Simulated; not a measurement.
# MgI2 (layers cut from the bulk crystal): band gap by G0W0 on PBE

Aim: the quasiparticle gap of MgI2 (layers cut from the bulk crystal), starting from PBE.

Method: PBE, then G0W0 on it, plane waves, PAW.

**1. The structure**

The cell holds 6 atoms: 4 I and 2 Mg. Cell: a = 4.140 Å, b = 4.140 Å, c = 47.800 Å, α = 90.0°, β = 90.0°, γ = 120.0°. It derives from MgI2. Regions: layer 1, 3 atoms (2 I and 1 Mg); layer 2, 3 atoms (2 I and 1 Mg). Vacuum lies along c.

The start is a generated structure, not a measured one. At the settings of the band run the largest force is still 0.10 eV/Å. Spin-orbit coupling is left out unless a step names it. The Coulomb interaction is cut off across the vacuum.

**2. Relaxation**

Gaps follow bond lengths, so the structure is brought to rest first.

This step: DFT, PBE-D3(BJ), plane waves, PAW; PAW set soft_1.

Input file input.yaml:

```yaml
crystal:
  lattice:
    - [4.14, 0.0, 0.0]
    - [-2.07, 3.5853451717, 0.0]
    - [0.0, 0.0, 47.8]
  atoms:
    - { symbol: I, position: [0.66666667, 0.33333333, 0.3920502096] }
    - { symbol: Mg, position: [0.0, 0.0, 0.4280334731] }
    - { symbol: I, position: [0.33333333, 0.66666667, 0.4640167365] }
    - { symbol: I, position: [0.66666667, 0.33333333, 0.5359832635] }
    - { symbol: Mg, position: [0.0, 0.0, 0.5719665269] }
    - { symbol: I, position: [0.33333333, 0.66666667, 0.6079497904] }
  periodic: [true, true, false]
kpoints:
  mp_grid: { grid: [6, 6, 1] }
hamiltonian:
  xc: pbe
  dispersion: d3bj
  pseudopotentials: { kind: paw, paw: { folder: soft_1 } }
scf:
  occupations: { method: fermi_dirac, width: 0.02 }
relax:
  f_tol: 0.01
  max_steps: 100
  cell: {}
output:
  write_density: true
  write_potential: true
  elf: true
  volumetric_format: npy
```

Started as:

```console
$ dft run input.yaml --threads 3 --pin off --max-ram 92160MiB --backend cuda --events-out ev --progress --plain --runs-dir out --devices 1 --max-vram 13GiB
```

Numbers of over 12 decimals in the logs are rounded to 6 here.

The log of the run:

```text
GPUs: using 1 of 1 available (devices: 1).
Engine: dft, x86_64-unknown-linux-gnu
Pseudopotentials: kind: paw
Pseudopotential: I, paw, valence charge 17, recommended cutoff 420 eV (normal), soft_1/I.paw
Pseudopotential: Mg, paw, valence charge 10, recommended cutoff 420 eV (normal), soft_1/Mg.paw
Functional definition: PBE
  parameter kappa = 0.804
  parameter beta = 0.066725
  exchange = pbe_x(kappa = kappa, mu = beta*pi^2/3)
  correlation = pbe_c(beta = beta)
device memory: the entry about to start is reckoned to put 5.0 GiB on a device that reports 48.7 GiB free (of which the cap on the GPU budget leaves the run 13.0 GiB)
GPU FFT provider: cuFFT
GPU libraries: cuBLAS 13.8.2, cuFFT 12.4.0, cuSOLVER 12.3.4
Crystal: 6 atoms, lattice volume = 709.511 Å³
Basis set: ecut = 420 eV, 13659 PW (Γ), exchange–correlation on 60×60×640 points (8 copies of the dense FFT grid, shifted against one another)
Bands: 53, of which v1, the nominal top of the filled ones, is band 44 counted from 1 (43 counted from 0)
Symmetry: 12 space group operations
Space group: P-3m1 (ITA 164), of the structure as read, at distance tolerance 8.9e-5 Å
k-points: 7 of 36
Non-local potential: I, projectors of the file, l = 0: 2, l = 1: 2, l = 2: 2, l = 3: 1
Non-local potential: Mg, projectors of the file, l = 0: 3, l = 1: 2, l = 2: 1
PAW form: soft (Blöchl's): semilocal exchange-correlation on the pseudo side does not see the compensation charge
PAW one-centre angular grid: I, 590 points (default); XC on 64 Gauss nodes
PAW one-centre angular grid: Mg, 110 points (default); XC on 64 Gauss nodes
Initial density: superposition of atomic densities (neutral atoms: chi_scale 0, normalization atom)
Initial wavefunctions: pseudopotential atomic-orbital guess
GPU buffer pool allocated for 288000 grid points (all kernels)
GPU transforms: local potential and band sums: pruned to the plane-wave sphere, on 27×27×320
Functional: x = pbe(κ = 0.804, μ = 0.219515), c = pbe(β = 0.066725)
iter 1 solved again at ethr=1.35e-3 eV; its pass at ethr=3.10e-3 eV (dr2=1.19e0 eV) is discarded
SCF iter   1: F=—  HF=-33907.887020 eV  |F-HF|=—  |Δ(HF+E_count)|=         —  Δρ=8.97e-3  dr2=1.16e0  ethr=1.35e-3  ⟨swp⟩=2.0  Hψ=2997  notcnv=0
preconditioner: auto → Resta (q_TF=auto, 1.927 Å⁻¹)  ε∞=1.6  [insulator: Δε(μ)=3.863 eV  Ē_g=10.104 eV  σ=0.020 eV  W_gap=1.00  n_scr=106 (ndim 8)  ℏωp=7.9 eV  f_vac=0.703  D(μ)=0.00/eV (n_scr^D=0)  ε∞_Penn≈1.6  vacuum switching on, ρ_ref=7.4e-3 e/Å³]
SCF iter   2: F=—  HF=-33907.620587 eV  |F-HF|=—  |Δ(HF+E_count)|=   2.66e-1  Δρ=4.35e-3  dr2=1.74e-1  ethr=1.32e-3  ⟨swp⟩=4.7  Hψ=668  notcnv=0  defer=2
SCF iter   3: F=—  HF=-33907.610262 eV  |F-HF|=—  |Δ(HF+E_count)|=   1.03e-2  Δρ=1.65e-3  dr2=3.92e-2  ethr=1.97e-4  ⟨swp⟩=5.3  Hψ=809  notcnv=0
SCF iter   4: F=—  HF=-33907.605819 eV  |F-HF|=—  |Δ(HF+E_count)|=   4.44e-3  Δρ=5.42e-4  dr2=2.05e-3  ethr=4.46e-5  ⟨swp⟩=5.6  Hψ=775  notcnv=0
SCF iter   5: F=—  HF=-33907.606115 eV  |F-HF|=—  |Δ(HF+E_count)|=   2.95e-4  Δρ=1.28e-4  dr2=1.20e-4  ethr=2.33e-6  ⟨swp⟩=3.0  Hψ=670  notcnv=0  defer=8
SCF iter   6: F=—  HF=-33907.606191 eV  |F-HF|=—  |Δ(HF+E_count)|=   7.60e-5  Δρ=5.34e-5  dr2=1.27e-4  ethr=1.36e-7  ⟨swp⟩=4.1  Hψ=881  notcnv=0  defer=8
SCF iter   7: F=—  HF=-33907.606176 eV  |F-HF|=—  |Δ(HF+E_count)|=   1.44e-5  Δρ=1.39e-5  dr2=1.65e-6  ethr=1.36e-7  ⟨swp⟩=2.6  Hψ=443  notcnv=0  defer=8
SCF iter   8: F=—  HF=-33907.606647 eV  |F-HF|=—  |Δ(HF+E_count)|=   4.71e-4  Δρ=3.47e-6  dr2=9.09e-8  ethr=1.14e-10  ⟨swp⟩=12.6  Hψ=3449  notcnv=0
SCF iter   9: F=-33907.606647 eV  HF=-33907.606647 eV  |F-HF|=2.11e-9  |Δ(HF+E_count)|=   1.23e-7  Δρ=9.89e-7  dr2=9.66e-9  ethr=1.03e-10  ⟨swp⟩=9.6  Hψ=2548  notcnv=0
SCF 1 converged in 9 iterations: F = -33907.606647 eV  dr2 = 9.66e-9
  greatest PAW one-centre occupation: 1.000 electrons in one spin orbital (limit 2), on the Mg atom at site 4 (counted from 0), in its partial waves of l = 0
relax step   1: F+E_penalty+E_count = -33907.60664721 eV  Δ(F+E_penalty+E_count) = +0.000e0 eV  max|allowed force component| = 2.380e-1 eV/Å  Δτ_max = 0.0000 Å  P = -0.852 N/m  Ω = 709.511 Å³  fix = [c, alpha, beta]  reactions: c -0.000 N/m  (9 SCF iters, dr2 threshold 1.00e-7 eV, accepted)
[...]
relax step   2: F+E_penalty+E_count = -33907.60692806 eV  Δ(F+E_penalty+E_count) = -2.809e-4 eV  max|allowed force component| = 2.240e-1 eV/Å  Δτ_max = 0.1358 Å  P = +0.056 N/m  Ω = 713.802 Å³  energy of the carried Pulay correction = -7.698e-5 eV  fix = [c, alpha, beta]  reactions: c +0.000 N/m  (7 SCF iters, dr2 threshold 6.00e-7 eV, accepted)
[...]
relax step   3: F+E_penalty+E_count = -33907.62651224 eV  Δ(F+E_penalty+E_count) = -1.958e-2 eV  max|allowed force component| = 7.647e-3 eV/Å  Δτ_max = 0.1111 Å  P = -0.224 N/m  Ω = 709.328 Å³  energy of the carried Pulay correction = +3.291e-6 eV  fix = [c, alpha, beta]  reactions: c -0.000 N/m  (6 SCF iters, dr2 threshold 6.00e-7 eV, accepted)
[...]
relax step   4: F+E_penalty+E_count = -33907.62686593 eV  Δ(F+E_penalty+E_count) = -3.537e-4 eV  max|allowed force component| = 6.094e-3 eV/Å  Δτ_max = 0.0022 Å  P = -0.130 N/m  Ω = 707.828 Å³  energy of the carried Pulay correction = +3.032e-5 eV  fix = [c, alpha, beta]  reactions: c -0.000 N/m  (4 SCF iters, dr2 threshold 3.03e-8 eV, accepted)
[...]
relax step   5: F+E_penalty+E_count = -33907.62706907 eV  Δ(F+E_penalty+E_count) = -2.031e-4 eV  max|allowed force component| = 8.833e-4 eV/Å  Δτ_max = 0.0038 Å  P = -0.010 N/m  Ω = 705.976 Å³  energy of the carried Pulay correction = +6.378e-5 eV  fix = [c, alpha, beta]  reactions: c -0.000 N/m  (6 SCF iters, dr2 threshold 1.03e-8 eV, accepted)
[...]
relax step   6: F+E_penalty+E_count = -33907.62699932 eV  Δ(F+E_penalty+E_count) = +6.975e-5 eV  max|allowed force component| = 8.969e-4 eV/Å  Δτ_max = 0.0000 Å  P = -0.010 N/m  Ω = 705.976 Å³  fix = [c, alpha, beta]  reactions: c -0.000 N/m  stress off target by 9.84e-3 N/m on what of the cell is left free  SCF on the basis re-selected at this cell (its energy is not comparable with the rows above)  (5 SCF iters)
basis re-selected at this cell: Δ(F+E_penalty+E_count) = +6.975e-5 eV, ΔP = +0.001 N/m vs the last step (what re-selecting the basis moved, of the pressure what is left beyond the Pulay correction that the steps carried, after the strain that the cell walked since its last selection, with what the two solves' SCF thresholds leave and, on support functions, any second-order correction that the steps lacked; it is no m [...]
SCF converged after 5 iterations
Free energy (F): -33907.626999 eV
Harris-Foulkes:  -33907.626999 eV  (|F-HF|=1.67e-10)
Internal energy: -33907.626999 eV  (E = F + TS)
E sigma→0 (E₀):  -33907.626999 eV
Fermi energy:    -4.535660 eV
--- Per-component energies (eV) ---
  E_band       = -3232.892455
  E_kinetic    = 778.887101
  E_local      = -373789.415884  (includes V_loc(G=0)·N_el)
  E_nonlocal   = 853.824234
  E_hartree    = 185423.410510
  E_xc         = -485.385409
  E_vxc        = -513.564322  (∫ρ·V_xc dr)
  E_paw        = -19741.112103  (= ΣΔE_a)
  E_vpaw       = -1409.435018  (= ΣTr[D̂ρ^β])
  E_aug_tail   = -0.010278  (compensation charges beyond the density's cutoff)
  E_ewald      = 173053.814821
  E_disp       = -1.639991  (pairwise vdW)
  E_smearing   = -0.000000  (= −TS)
  E_closure    = 0.000000  (closes the sum)
  Σ components = -33907.626999   (vs F -33907.626999, Δ=0.00e0)
--- Forces (eV/Å), atoms counted from 1 ---
  atom   1  I      0.00000000    -0.00000000    -0.00052536
  atom   2  Mg    -0.00000000     0.00000000    -0.00089686
  atom   3  I     -0.00000000     0.00000000     0.00082619
  atom   4  I      0.00000000    -0.00000000    -0.00082619
  atom   5  Mg     0.00000000    -0.00000000     0.00089686
  atom   6  I     -0.00000000     0.00000000     0.00052536
  max |Σ_I F_I| component: 1.84e-17 eV/Å
--- 2D stress c σ (N/m, compression-positive) ---
       -0.009840       0.000000      -0.000000
        0.000000      -0.009840      -0.000000
       -0.000000      -0.000000      -0.000000
  P = ½ c Tr σ = -0.0098 N/m
--- Band table (eV; the first three rows and the last of 7) ---
  k-point 0: bands = [... 40 lower, -6.3800, -6.3800, -6.3311, -6.3311, -2.3790, -1.8907 (-1.8907°), -1.4175 (-1.4175°), -1.3801 (-1.3801°), ... 5 higher]
  k-point 1: bands = [... 40 lower, -6.8936, -6.6035, -6.4897, -6.4078, -1.6466 (-1.6466°), -1.5079 (-1.5079°), -0.8490 (-0.8490°), -0.7091 (-0.7091°), ... 5 higher]
  k-point 2: bands = [... 40 lower, -7.0556, -6.8275, -6.7610, -6.6460, -2.3516, -2.1666, -1.0377, -0.7254, ... 5 higher]
  k-point 6: bands = [... 40 lower, -7.3536, -7.3536, -6.9958, -6.9958, -2.1847, -1.6992, -0.2661, -0.2661, ... 5 higher]
  ° read free of the cell's end (the report's vacuum.weakly_bound_levels)
--- Relaxed structure (5 steps of the walk, 5 accepted, 1 SCFs on fresh bases) ---
  F+E_penalty+E_count = -33907.62699932 eV   max|allowed force component| = 8.969e-4 eV/Å   (the final SCF, on the basis selected at the relaxed cell)
  cell:  # Å, volume = 705.9761 Å³
    - [4.129674, 0.0, 0]
    - [-2.064837, 3.576402, 0]
    - [0, 0, 47.8]
  atoms:
    - { symbol: I, position: [0.666667, 0.333333, 0.393253] }
    - { symbol: Mg, position: [4.984167190047557e-19, 0, 0.428422] }
    - { symbol: I, position: [0.333333, 0.666667, 0.463508] }
    - { symbol: I, position: [0.666667, 0.333333, 0.536492] }
    - { symbol: Mg, position: [-4.984167190047558e-19, 0, 0.571578] }
    - { symbol: I, position: [0.333333, 0.666667, 0.606747] }
```

Elapsed: 17 s, on 1 × NVIDIA H100 80GB HBM3 (shared by 6 runs) with 3 threads of AMD EPYC 7R13 (Zen 3), shared host; peak memory 1.1 GiB.

Step by step:

```
step  energy less that of the first step (eV)  largest force component (eV/Å)  volume (Å³)
   1                                   0.0000                          0.2380       709.51
   2                                  -0.0003                          0.2240       713.80
   3                                  -0.0199                          0.0076       709.33
   4                                  -0.0202                          0.0061       707.83
   5                                  -0.0204                          0.0009       705.98
  6*                                  -0.0204                          0.0009       705.98
```

Relaxation steps marked * repeat the geometry before them on a plane-wave basis chosen anew for their cell, so energy and pressure can jump there.

The run keeps the 12 symmetry operations that it works with, so distortions that break them were not tested.

```
cell as run  before  after  change
      a (Å)   4.140  4.130  -0.2 %
      b (Å)   4.140  4.130  -0.2 %
```

The atoms that moved most (Å, along periodic axes as changes of fractional coordinates times the final cell, across vacuum about the mean position):

```
atom     dx     dy      dz  length
  I6  0.000  0.000  -0.058   0.058
  I1  0.000  0.000   0.058   0.058
  I3  0.000  0.000  -0.024   0.024
  I4  0.000  0.000   0.024   0.024
 Mg2  0.000  0.000   0.019   0.019
 Mg5  0.000  0.000  -0.019   0.019
```

The relaxed structure:

```xyz
6
Lattice="4.1297 0.0000 0.0000 -2.0648 3.5764 0.0000 0.0000 0.0000 47.8000" Properties=species:S:1:pos:R:3
I     2.0648    1.1921   18.7975
Mg    0.0000    0.0000   20.4786
I     0.0000    2.3843   22.1557
I     2.0648    1.1921   25.6443
Mg    0.0000    0.0000   27.3214
I     0.0000    2.3843   29.0025
```

**3. Bands along the symmetry lines**

Levels along a band path, at the cheap level, show where the edges lie and whether the meshes to come will hold them.

This step: DFT, PBE, plane waves, PAW; PAW set soft_1.

The cell differs from the one that the last finished run ended in (c 47.800 → 43.600 Å).

Input file input.yaml:

```yaml
crystal:
  lattice:
    - [4.1296737087, 0.0, 0.0]
    - [-2.0648368543, 3.576402341, 0.0]
    - [0.0, 0.0, 43.6]
  atoms:
    - { symbol: I, position: [0.6666666667, 0.3333333333, 0.3829701957] }
    - { symbol: Mg, position: [0.0, 0.0, 0.421527199] }
    - { symbol: I, position: [0.3333333333, 0.6666666667, 0.4599921761] }
    - { symbol: I, position: [0.6666666667, 0.3333333333, 0.5400078239] }
    - { symbol: Mg, position: [0.0, 0.0, 0.578472801] }
    - { symbol: I, position: [0.3333333333, 0.6666666667, 0.6170298043] }
  periodic: [true, true, false]
kpoints:
  mp_grid: { grid: [6, 6, 1] }
  band_path:
    path:
      - [0, 0, 0]
      - [0.5, 0, 0]
      - [0.3333333333333, 0.3333333333333, 0]
      - [0, 0, 0]
    npoints: 10
hamiltonian:
  xc: pbe
  pseudopotentials: { kind: paw, paw: { folder: soft_1 } }
scf:
  occupations: { method: fermi_dirac, width: 0.02 }
  n_extra_bands: 6
output:
  eigenvalues: true
  forces: true
  stress: true
  write_density: true
  write_potential: true
  elf: true
  volumetric_format: npy
```

The log of the run:

```text
[...]
GPUs: using 1 of 1 available (devices: 1).
[...]
GPU FFT provider: cuFFT
GPU libraries: cuBLAS 13.8.2, cuFFT 12.4.0, cuSOLVER 12.3.4
Crystal: 6 atoms, lattice volume = 643.945 Å³
Basis set: ecut = 420 eV, 12409 PW (Γ), exchange–correlation on 60×60×600 points (8 copies of the dense FFT grid, shifted against one another)
Bands: 50, of which v1, the nominal top of the filled ones, is band 44 counted from 1 (43 counted from 0)
Symmetry: 12 space group operations
[...]
k-points: 7 of 36
[...]
GPU buffer pool allocated for 270000 grid points (all kernels)
[...]
SCF iter   9: F=-33905.987010 eV  HF=-33905.987010 eV  |F-HF|=1.96e-9  |Δ(HF+E_count)|=   1.20e-7  Δρ=6.01e-7  dr2=8.92e-9  ethr=1.14e-10  ⟨swp⟩=15.1  Hψ=3532  notcnv=0
SCF 1 converged in 9 iterations: F = -33905.987010 eV  dr2 = 8.92e-9
[...]
NSCF: frozen V_eff on 31 k-points
SCF converged after 9 iterations
Free energy (F): -33905.987010 eV
[...]
Internal energy: -33905.987010 eV  (E = F + TS)
E sigma→0 (E₀):  -33905.987010 eV
Fermi energy:    -4.535614 eV
[...]
--- Forces (eV/Å), atoms counted from 1 ---
  atom   1  I      0.00000000    -0.00000000    -0.09672562
  atom   2  Mg     0.00000000     0.00000000    -0.02757615
  atom   3  I     -0.00000000     0.00000000    -0.00906965
  atom   4  I      0.00000000    -0.00000000     0.00906965
  atom   5  Mg     0.00000000    -0.00000000     0.02757615
  atom   6  I     -0.00000000     0.00000000     0.09672562
  max |Σ_I F_I| component: 1.39e-17 eV/Å
--- 2D stress c σ (N/m, compression-positive) ---
        1.911063      -0.000000       0.000000
       -0.000000       1.911063       0.000000
        0.000000       0.000000       0.000000
  P = ½ c Tr σ = 1.9111 N/m
--- Band table (eV; the first three rows and the last of 7) ---
  k-point 0: bands = [... 40 lower, -6.3799, -6.3799, -6.3310, -6.3310, -2.3790, -1.8906 (-1.8906°), -1.4175 (-1.4175°), -1.3801 (-1.3801°), ... 2 higher]
  k-point 1: bands = [... 40 lower, -6.8935, -6.6034, -6.4897, -6.4078, -1.6466 (-1.6466°), -1.5078 (-1.5078°), -0.8490 (-0.8490°), -0.7090 (-0.7091°), ... 2 higher]
  k-point 2: bands = [... 40 lower, -7.0556, -6.8275, -6.7610, -6.6460, -2.3515, -2.1665, -1.0376, -0.7254, ... 2 higher]
  k-point 6: bands = [... 40 lower, -7.3535, -7.3535, -6.9957, -6.9957, -2.1847, -1.6992, -0.2660, -0.2660, ... 2 higher]
  ° read free of the cell's end (the report's vacuum.weakly_bound_levels)
```

Wall time 10 s (1 × NVIDIA H100 80GB HBM3 (shared by 6 runs) with 3 threads); peak memory 1.2 GiB; 19 s of CPU time.

This step gave:

| Quantity | Value |
| --- | --- |
| filled bands | 44 |
| gap | 3.597 eV |
| valence top at | Γ |
| conduction bottom at | M |
| least direct gap | 3.952 eV |
| cell height | 43.60 Å |
| thickness between outer atoms | 10.20 Å |
| ionisation potential (top face) | 6.331 eV |
| electron affinity (top face) | 2.734 eV |

The gap is indirect, with the least direct gap 0.36 eV higher.

Electronic bands along the path, in eV, zero at the top of the highest nominally filled band:

```
  point  band 41  band 42  band 43  band 44  band 45  band 46  band 47  band 48
      Γ    -0.05    -0.05     0.00     0.00     3.95     4.44     4.91     4.95
halfway    -0.74    -0.35    -0.29    -0.19     4.41     4.63     5.46     5.63
      M    -0.81    -0.75    -0.56    -0.44     3.60     3.66     5.21     5.33
halfway    -0.97    -0.89    -0.70    -0.60     4.11     4.22     5.89     6.10
      K    -1.02    -1.02    -0.66    -0.66     4.15     4.63     6.07     6.07
halfway    -0.78    -0.65    -0.52    -0.31     4.76     4.82     5.96     5.97
      Γ    -0.05    -0.05     0.00     0.00     3.95     4.44     4.91     4.95
```

Valence density in the ca plane at fractional y = 0.000, with atoms of Mg within 0.2 Å of it. It is the smooth field of the valence electrons, not physical close to the nuclei.

Values in units of 1e0 e/Å³, 6 rows by 16 columns, each cell a mean:
```
0.0 0.0 0.0 0.0 0.0 0.0 0.0 0.1 2.4 4.0 0.1 0.0 0.0 0.0 0.1 4.0
0.0 0.0 0.0 0.0 0.0 0.0 0.1 0.2 0.1 0.1 0.2 0.1 0.0 0.1 0.2 0.1
0.0 0.0 0.0 0.0 0.0 0.0 0.1 0.3 0.1 0.1 0.3 0.2 0.0 0.2 0.3 0.1
0.0 0.0 0.0 0.0 0.0 0.0 0.1 0.3 0.1 0.1 0.3 0.2 0.0 0.2 0.3 0.1
0.0 0.0 0.0 0.0 0.0 0.0 0.0 0.1 0.2 0.2 0.1 0.1 0.0 0.1 0.1 0.2
0.0 0.0 0.0 0.0 0.0 0.0 0.0 0.1 4.5 7.4 0.1 0.0 0.0 0.0 0.1 7.4
```
Columns run along c (16.0 Å, from fractional 0.22 to 0.59 of the cell), rows up along a (4.1 Å). Atoms in or near the plane, at fractional coordinates: Mg at (0.42, 0.00), Mg at (0.58, 0.00).

Electrostatic potential energy in the ca plane at fractional y = 0.000, with atoms of Mg within 0.2 Å of it. With pseudopotentials it is smooth inside the atoms' cores, unlike the true potential.

Ten even steps from '0' (-42 eV) to '9' (0 eV), each cell a mean:
```
99999999999999999999986100178999999999998500
99999999999999999999987522588999999999998752
99999999999999999999998877889999999999999887
99999999999999999998889988998889999999888988
99999999999999999988889999988889999998888999
99999999999999999988788999988788999998888999
99999999999999999998889999998889999999888999
99999999999999999999998888889999999999999888
99999999999999999999998755789999999999998865
99999999999999999999987300378999999999998620
99999999999999999999986000068999999999998500
```
Columns run along c (16.0 Å, from fractional 0.22 to 0.59 of the cell; values clipped at the 3rd and 97th percentile), rows up along a (4.1 Å). Atoms in or near the plane, at fractional coordinates: Mg at (0.42, 0.00), Mg at (0.58, 0.00).

[end of part 1 of 2]

[Paths, hosts, dates, memory and timing lines, banners, echoed tables and standing remarks are left out of the program output.]

[Logs are printed without paths, hosts, clocks, repeated set-up lines and the standing remarks that a program may print on its own settings, such as how far it seeks lower states.]

[Runs of the session that timed out or met a known fault of the program may be left out.]

[Cells called generated may have been cut or substituted from an entry of the Crystallography Open Database or the Materials Project.]

[Hosts, paths, dates, database ids (printed as entryN), source tags and the programs' standing remarks are cut or masked in the printed files.]
